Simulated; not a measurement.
# WS2 (P3m1): G0W0 under other settings

A base run on WS2 (P3m1), then changed inputs.

Calculated with an electronic-structure code; G0W0 on LDA, plane waves, PAW; PAW set soft_1.

### 1. Starting point

Symmetry: P3m1, No. 156, trigonal system. The conventional cell has a = 3.183 Å, b = 3.183 Å, c = 28.532 Å, α = 90.00°, β = 90.00°, γ = 120.00°. Nearest to W lie 6 S at 2.41 Å. W has 6 S at 2.41 Å nearest. Nearest to S lie 3 W at 2.41 Å. Nearest to S lie 3 W at 2.41 Å. Farther neighbours and most contacts between anions are not listed.

The cell and positions are those that the Materials Project relaxed with its own functionals (PBE, PBE+U or r2SCAN), kept fixed. This is not the form that WS2 usually takes at ambient conditions. Spin-orbit coupling is left out unless a step names it.

### 2. The base run: 6×6×1 mesh, 568 empty bands, screening to 100 eV, PAW set soft_1 files

Now the one-shot GW correction: screening in the RPA, then the self-energy of the levels asked for. This step takes PAW set soft_1 files.

File input.yaml:

```yaml
crystal:
  lattice:
    - [3.1829541699, 0.0, 0.0]
    - [-1.591477085, 2.7565191702, 0.0]
    - [0.0, 0.0, 28.53221786]
  atoms:
    - { symbol: W, position: [0.66666667, 0.33333333, 0.65928643] }
    - { symbol: W, position: [0.33333333, 0.66666667, 0.88553378] }
    - { symbol: W, position: [0.33333333, 0.66666667, 0.43436168] }
    - { symbol: S, position: [0.66666667, 0.33333333, 0.94018573] }
    - { symbol: S, position: [0.66666667, 0.33333333, 0.48903042] }
    - { symbol: S, position: [0.33333333, 0.66666667, 0.71395221] }
    - { symbol: S, position: [0.66666667, 0.33333333, 0.83084828] }
    - { symbol: S, position: [0.66666667, 0.33333333, 0.37971025] }
    - { symbol: S, position: [0.33333333, 0.66666667, 0.60462521] }
kpoints:
  mp_grid: { grid: [6, 6, 1] }
hamiltonian:
  xc: lda
  pseudopotentials: { kind: paw, paw: { folder: soft_1 }, xc_functional: pbe }
scf:
  occupations: { method: fixed }
gw:
  n_empty_bands: 568
  ecut_chi: 100
  qp_bands: [v3, c3]
  qp_kpoints: band_edges
  screening: { model: contour_deformation }
```

The run is started by

```sh
> dft run input.yaml --threads 2 --pin off --max-ram 92160MiB --backend cuda --events-out ev --progress --plain --runs-dir out --devices 1 --max-vram 13GiB
```

Numbers of over 12 decimals in the logs are rounded to 6 here.

What it wrote:

```text
GPUs: using 1 of 1 available (devices: 1).
Engine: dft, x86_64-unknown-linux-gnu
Pseudopotentials: kind: paw
Pseudopotential: W, paw, valence charge 14, recommended cutoff 420 eV (normal), soft_1/W.paw
Pseudopotential: S, paw, valence charge 6, recommended cutoff 420 eV (normal), soft_1/S.paw
Functional definition: SPW92
  exchange = slater_x
  correlation = pw_c
device memory: the entry about to start is reckoned to put 2.8 GiB on a device that reports 46.6 GiB free (of which the cap on the GPU budget leaves the run 13.0 GiB)
GPU FFT provider: cuFFT
GPU libraries: cuBLAS 13.8.2, cuFFT 12.4.0, cuSOLVER 12.3.4
Crystal: 9 atoms, lattice volume = 250.338 Å³
Basis set: ecut = 420 eV, 4931 PW (Γ)
Bands: 48, of which v1, the nominal top of the filled ones, is band 39 counted from 1 (38 counted from 0)
Symmetry: 6 space group operations
Space group: P3m1 (ITA 156), of the structure as read, at distance tolerance 6.3e-5 Å
k-points: 7 of 36 (time reversal used)
Non-local potential: W, projectors of the file, l = 0: 3, l = 1: 2, l = 2: 2, l = 3: 1
Non-local potential: S, projectors of the file, l = 0: 2, l = 1: 2, l = 2: 1
PAW form: soft (Blöchl's): semilocal exchange-correlation on the pseudo side does not see the compensation charge
PAW frozen core: W, regenerated for the run's functional, and the local potential with it (the file was generated under x = pbe(κ = 0.804, μ = 0.219515), c = pbe(β = 0.066725))
PAW frozen core: S, regenerated for the run's functional, and the local potential with it (the file was generated under x = pbe(κ = 0.804, μ = 0.219515), c = pbe(β = 0.066725))
PAW one-centre angular grid: W, 590 points (default); XC on 64 Gauss nodes
PAW one-centre angular grid: S, 110 points (default); XC on 64 Gauss nodes
Initial density: superposition of atomic densities (neutral atoms: chi_scale 0, normalization atom)
Initial wavefunctions: pseudopotential atomic-orbital guess
GPU buffer pool allocated for 110592 grid points (all kernels)
GPU transforms: local potential and band sums: pruned to the plane-wave sphere, on 24×24×192
Functional: x = slater, c = lda
SCF iter   1: F=—  HF=-35618.619129 eV  |F-HF|=—  |Δ(HF+E_count)|=         —  Δρ=3.58e-2  dr2=3.67e0  ethr=3.10e-3  ⟨swp⟩=5.0  Hψ=1442  notcnv=0  defer=24
preconditioner: auto → Resta (q_TF=auto, 2.246 Å⁻¹)  ε∞=5.0  [insulator: Δε(μ)=1.199 eV  Ē_g=8.598 eV  n_scr=20 (ndim 8)  ℏωp=17.2 eV  f_vac=0.326  ε∞_Penn≈5.0  vacuum switching on, ρ_ref=5.4e-3 e/Å³]
SCF iter   2: F=—  HF=-35617.595126 eV  |F-HF|=—  |Δ(HF+E_count)|=    1.02e0  Δρ=1.61e-2  dr2=1.02e0  ethr=3.10e-3  ⟨swp⟩=2.4  Hψ=573  notcnv=0  defer=30
SCF iter   3: F=—  HF=-35617.362143 eV  |F-HF|=—  |Δ(HF+E_count)|=   2.33e-1  Δρ=7.95e-3  dr2=2.40e-1  ethr=1.31e-3  ⟨swp⟩=2.7  Hψ=495  notcnv=0  defer=40
[...]
E_band       = -1052.834898
  E_kinetic    = 1904.059698
  E_local      = -41430.575432  (includes V_loc(G=0)·N_el)
  E_nonlocal   = 155.333128
  E_hartree    = 20037.165180
  E_xc         = -1327.305960
  E_vxc        = -1192.964020  (∫ρ·V_xc dr)
  E_paw        = -28434.483790  (= ΣΔE_a)
  E_vpaw       = -562.995833  (= ΣTr[D̂ρ^β])
  E_aug_tail   = 0.000459  (compensation charges beyond the density's cutoff)
  E_ewald      = 13476.725544
  E_core_change = 1.768934  (= ΣΔE_core)
  E_smearing   = -0.000000  (= −TS)
  E_closure    = 0.000000  (closes the sum)
  Σ components = -35617.312238   (vs F -35617.312238, Δ=0.00e0)
--- Band table (eV; the first three rows and the last of 7) ---
  k-point 0: bands = [... 35 lower, 3.2559, 4.4240, 4.8408, 5.1529, 7.5745, 7.5745, 7.5793, 7.5793, ... 5 higher]
  k-point 1: bands = [... 35 lower, 3.6388, 4.2475, 4.4140, 4.5066, 6.9254, 7.1015, 7.3159, 7.3922, ... 5 higher]
  k-point 2: bands = [... 35 lower, 3.1098, 3.4380, 3.5179, 3.5728, 7.0662, 7.2106, 7.2465, 7.2790, ... 5 higher]
  k-point 6: bands = [... 35 lower, 2.4348, 4.6272, 4.6756, 4.7209, 6.4557, 6.4575, 6.4589, 7.6745, ... 5 higher]
--- G₀W₀: contour deformation, 7 samples at zero and on the imaginary axis and 1 off it, 36 q-points, 568 empty bands' worth ---
  eigenvalues of the whole cell's RPA ε∞ on this k-mesh (on a slab, of 1 + 4πα/V) = 2.1464, 9.8739, 9.8739; static W/v taken at q = 0 is 0.207301
  gw.qp_kpoints: band_edges: 5 of 7 stored k-points solved, in 1 pass; an edge of the gap read off the rows below is read off those points alone
    valence top: of the k-points left out ik 3 came nearest to being solved in a further pass, in band 39 (counted from 1, as in the quasiparticle table): it holds the edge there only if its correction is more favourable than any solved in that band by at least 1.276 eV; those differ by 0.075 eV
    conduction bottom: of the k-points left out ik 2 came nearest to being solved in a further pass, in band 40 (counted from 1, as in the quasiparticle table): it holds the edge there only if its correction is more favourable than any solved in that band by at least 0.591 eV; those differ by 0.112 eV
    ik  band        ε_KS         Σx   Σc(E_QP)       V_xc       Z   E_QP_lin       E_QP  E_QP is
     0    37      4.4240   -18.0241     0.8848   -17.1598  0.7419     4.4444     4.4444  root
     0    38      4.8408   -18.6572     0.7700   -17.9158  0.7439     4.8694     4.8694  root
     0    39      5.1529   -19.1715     0.5968   -18.6547  0.7462     5.2327     5.2328  root
     0    40      7.5745   -13.6544    -4.2413   -18.5541  0.7475     8.2431     8.2329  root
     0    41      7.5745   -13.6544    -4.2413   -18.5541  0.7475     8.2431     8.2329  root
     0    42      7.5793   -13.6334    -4.2282   -18.5353  0.7435     8.2643     8.2529  root
     1    37      4.2475   -18.7737     1.0377   -17.7716  0.7397     4.2831     4.2832  root
     1    38      4.4140   -19.0440     0.9976   -18.0764  0.7402     4.4439     4.4440  root
[...]
6    39      4.7209   -19.0621     0.5030   -18.6847  0.7472     4.8463     4.8465  root
     6    40      6.4557   -15.6695    -3.8277   -20.1646  0.7488     7.1319     7.1230  root
     6    41      6.4575   -15.6689    -3.8133   -20.1652  0.7448     7.1506     7.1405  root
     6    42      6.4589   -15.6691    -3.8132   -20.1661  0.7447     7.1528     7.1426  root
[key lines of the parts left out:]
SCF converged after 11 iterations
Free energy (F): -35617.312238 eV
Fermi energy:    5.152865 eV
```

Elapsed: 31 s, on 1 × NVIDIA H100 80GB HBM3 (shared by 6 runs) with 2 threads of AMD EPYC 7R13 (Zen 3), shared host; peak memory 1.9 GiB.

This step gave:

| Property | Result |
| --- | --- |
| bands summed | 607 |
| RPA ε∞ on this mesh (eigenvalues) | 2.146, 9.874, 9.874 |
| plane waves in the screening matrix | 593 |
| q-points in the mesh | 36 |
| G0W0 gap on the mesh | 1.798 eV |
| k of the valence top | 0, 0, 0 |
| k of the conduction bottom | 0.1667, 0.1667, 0 |
| starting gap on the mesh | 1.303 eV |
| Z at the valence top | 0.7462 |
| Z at the conduction bottom | 0.7557 |
| least direct G0W0 gap on the computed points | 2.277 eV |

The gap on the mesh goes from 1.30 eV to 1.80 eV, a correction of +0.49 eV. Between the two edge states, bare exchange in place of the xc potential would open the gap by 4.85 eV, and correlation takes back 4.37 eV.

### 3. Variant: wavefunction cutoff

Edit input.yaml of step 2 so:

```diff
@@ -28 +28,3 @@
   screening: { model: contour_deformation }
+basis:
+  ecutwfc: 350
```

What it wrote:

```text
Warning: basis.ecutwfc = 350 eV is below the records' recommended 420 eV, and the density's cutoff is lower with it unless basis.ecutrho_ratio is high enough to keep the records' density cutoff: compare with a run at a higher cutoff
GPUs: using 1 of 1 available (devices: 1).
[...]
GPU FFT provider: cuFFT
GPU libraries: cuBLAS 13.8.2, cuFFT 12.4.0, cuSOLVER 12.3.4
Crystal: 9 atoms, lattice volume = 250.338 Å³
Basis set: ecut = 350 eV, 3699 PW (Γ)
Bands: 48, of which v1, the nominal top of the filled ones, is band 39 counted from 1 (38 counted from 0)
[... 1 set-up line as in the run before ...]
[...]
k-points: 7 of 36 (time reversal used)
[...]
GPU buffer pool allocated for 72000 grid points (all kernels)
[...]
SCF iter   1: F=—  HF=-35618.581722 eV  |F-HF|=—  |Δ(HF+E_count)|=         —  Δρ=3.58e-2  dr2=3.66e0  ethr=3.10e-3  ⟨swp⟩=5.3  Hψ=1484  notcnv=0  defer=24
[...]
SCF iter  11: F=-35617.276822 eV  HF=-35617.276822 eV  |F-HF|=3.87e-8  |Δ(HF+E_count)|=   3.97e-8  Δρ=1.87e-6  dr2=4.65e-8  ethr=1.28e-10  ⟨swp⟩=1.4  Hψ=746  notcnv=0
SCF 1 converged in 11 iterations: F = -35617.276822 eV  dr2 = 4.65e-8
[...]
NSCF: frozen V_eff on 7 k-points
[...]
G₀W₀ screening: q 1/7
[... further progress lines ...]
SCF converged after 11 iterations
Free energy (F): -35617.276822 eV
[...]
Internal energy: -35617.276822 eV  (E = F + TS)
E sigma→0 (E₀):  -35617.276822 eV
Fermi energy:    5.152994 eV
[...]
--- Band table (eV; the first three rows and the last of 7) ---
  k-point 0: bands = [... 35 lower, 3.2555, 4.4241, 4.8409, 5.1530, 7.5747, 7.5747, 7.5795, 7.5795, ... 5 higher]
  k-point 1: bands = [... 35 lower, 3.6384, 4.2475, 4.4140, 4.5067, 6.9260, 7.1019, 7.3164, 7.3921, ... 5 higher]
  k-point 2: bands = [... 35 lower, 3.1092, 3.4380, 3.5179, 3.5728, 7.0667, 7.2104, 7.2462, 7.2793, ... 5 higher]
  k-point 6: bands = [... 35 lower, 2.4345, 4.6268, 4.6750, 4.7203, 6.4557, 6.4574, 6.4589, 7.6762, ... 5 higher]
[...]
0    37      4.4241   -18.0259     0.8853   -17.1610  0.7420     4.4445     4.4445  root
     0    38      4.8409   -18.6582     0.7702   -17.9164  0.7439     4.8694     4.8694  root
     0    39      5.1530   -19.1725     0.5971   -18.6553  0.7463     5.2328     5.2329  root
     0    40      7.5747   -13.6577    -4.2410   -18.5574  0.7475     8.2435     8.2333  root
     0    41      7.5747   -13.6577    -4.2410   -18.5574  0.7475     8.2435     8.2333  root
     0    42      7.5795   -13.6363    -4.2282   -18.5383  0.7436     8.2645     8.2532  root
     1    37      4.2475   -18.7748     1.0381   -17.7722  0.7397     4.2830     4.2831  root
     1    38      4.4140   -19.0450     0.9978   -18.0770  0.7402     4.4438     4.4439  root
[...]
6    39      4.7203   -19.0620     0.5033   -18.6845  0.7472     4.8459     4.8462  root
     6    40      6.4557   -15.6714    -3.8269   -20.1660  0.7488     7.1323     7.1234  root
     6    41      6.4574   -15.6707    -3.8124   -20.1666  0.7448     7.1508     7.1407  root
     6    42      6.4589   -15.6709    -3.8124   -20.1675  0.7447     7.1531     7.1429  root
```

Wall time 37 s (1 × NVIDIA H100 80GB HBM3 (shared by 6 runs) with 2 threads); peak memory 1.7 GiB; 46 s of CPU time.

The G0W0 gap on the mesh is 1.798 eV.

Against the base:

```
     setting  base  variant
typed cutoff     -      350
```

```
                                    quantity  variant   base
                    starting gap on the mesh    1.303  1.303
                        G0W0 gap on the mesh    1.798  1.798
least direct G0W0 gap on the computed points    2.277  2.277
                        Z at the valence top    0.746  0.746
                  Z at the conduction bottom    0.756  0.756
```

### 4. Variant: accuracy level

Edit input.yaml of step 3 so:

```diff
@@ -28,3 +28,2 @@
   screening: { model: contour_deformation }
-basis:
-  ecutwfc: 350
+accuracy: high
```

What it wrote:

```text
GPUs: using 1 of 1 available (devices: 1).
[...]
GPU FFT provider: cuFFT
GPU libraries: cuBLAS 13.8.2, cuFFT 12.4.0, cuSOLVER 12.3.4
Crystal: 9 atoms, lattice volume = 250.338 Å³
Basis set: ecut = 420 eV, 4931 PW (Γ)
Bands: 48, of which v1, the nominal top of the filled ones, is band 39 counted from 1 (38 counted from 0)
[... 1 set-up line as in the run before ...]
[...]
k-points: 7 of 36 (time reversal used)
[...]
GPU buffer pool allocated for 135000 grid points (all kernels)
[...]
SCF iter   1: F=—  HF=-35618.619127 eV  |F-HF|=—  |Δ(HF+E_count)|=         —  Δρ=3.58e-2  dr2=3.67e0  ethr=3.10e-3  ⟨swp⟩=5.1  Hψ=1443  notcnv=0  defer=24
[...]
SCF iter  11: F=-35617.312236 eV  HF=-35617.312236 eV  |F-HF|=1.91e-8  |Δ(HF+E_count)|=   6.37e-9  Δρ=1.74e-6  dr2=3.08e-8  ethr=1.28e-10  ⟨swp⟩=12.9  Hψ=1150  notcnv=0
SCF 1 converged in 11 iterations: F = -35617.312236 eV  dr2 = 3.08e-8
[...]
G₀W₀ screening: q 1/7
[... further progress lines ...]
SCF converged after 11 iterations
Free energy (F): -35617.312236 eV
[...]
Internal energy: -35617.312236 eV  (E = F + TS)
E sigma→0 (E₀):  -35617.312236 eV
Fermi energy:    5.152872 eV
[...]
--- Band table (eV; the first three rows and the last of 7) ---
  k-point 0: bands = [... 35 lower, 3.2559, 4.4240, 4.8408, 5.1529, 7.5745, 7.5745, 7.5793, 7.5793, ... 5 higher]
  k-point 1: bands = [... 35 lower, 3.6388, 4.2475, 4.4140, 4.5066, 6.9254, 7.1015, 7.3159, 7.3922, ... 5 higher]
  k-point 2: bands = [... 35 lower, 3.1099, 3.4380, 3.5179, 3.5728, 7.0662, 7.2106, 7.2465, 7.2790, ... 5 higher]
  k-point 6: bands = [... 35 lower, 2.4349, 4.6273, 4.6756, 4.7209, 6.4557, 6.4575, 6.4589, 7.6745, ... 5 higher]
[...]
0    37      4.4240   -18.0241     0.8848   -17.1598  0.7420     4.4444     4.4444  root
     0    38      4.8408   -18.6571     0.7700   -17.9158  0.7439     4.8694     4.8694  root
     0    39      5.1529   -19.1715     0.5968   -18.6547  0.7462     5.2328     5.2329  root
     0    40      7.5745   -13.6544    -4.2415   -18.5541  0.7472     8.2428     8.2328  root
     0    41      7.5745   -13.6544    -4.2415   -18.5541  0.7472     8.2428     8.2328  root
     0    42      7.5793   -13.6334    -4.2283   -18.5353  0.7432     8.2640     8.2529  root
     1    37      4.2475   -18.7737     1.0378   -17.7716  0.7396     4.2831     4.2832  root
     1    38      4.4140   -19.0440     0.9976   -18.0764  0.7402     4.4440     4.4440  root
[...]
6    39      4.7209   -19.0621     0.5030   -18.6847  0.7472     4.8463     4.8466  root
     6    40      6.4557   -15.6695    -3.8278   -20.1646  0.7488     7.1319     7.1230  root
     6    41      6.4575   -15.6689    -3.8133   -20.1652  0.7448     7.1506     7.1405  root
     6    42      6.4589   -15.6691    -3.8132   -20.1661  0.7447     7.1528     7.1426  root
```

It took 36 s on 1 × NVIDIA H100 80GB HBM3 (shared by 6 runs) with 2 threads; peak memory 1.9 GiB.

The G0W0 gap on the mesh is 1.798 eV.

Against the base:

```
 setting  base  variant
accuracy     -     high
```

```
                                    quantity  variant   base
                    starting gap on the mesh    1.303  1.303
                        G0W0 gap on the mesh    1.798  1.798
least direct G0W0 gap on the computed points    2.276  2.277
                        Z at the valence top    0.746  0.746
                  Z at the conduction bottom    0.756  0.756
```

### 5. Results

```
base                : 1.80 eV, 31 s
wavefunction cutoff : 1.80 eV, 37 s
accuracy level      : 1.80 eV, 36 s
```

Wavefunction cutoff: the gap moves by +0.001 eV (the plane-wave cutoff goes from 420 to 350 eV). Accuracy level: the gap moves by +0.00 eV. All runs here use a coarse mesh and modest cutoffs; they test settings and are not final values. The many-body steps are scalar-relativistic: spin-orbit coupling is not in them.

[Paths, hosts, dates, memory and timing lines, banners, echoed tables and standing remarks are left out of the program output.]

[Logs are printed without paths, hosts, clocks, repeated set-up lines and the standing remarks that a program may print on its own settings, such as how far it seeks lower states.]

[Runs of the session that timed out or met a known fault of the program may be left out.]

[Cells called generated may have been cut or substituted from an entry of the Crystallography Open Database or the Materials Project.]

[Hosts, paths, dates, database ids (printed as entryN), source tags and the programs' standing remarks are cut or masked in the printed files.]
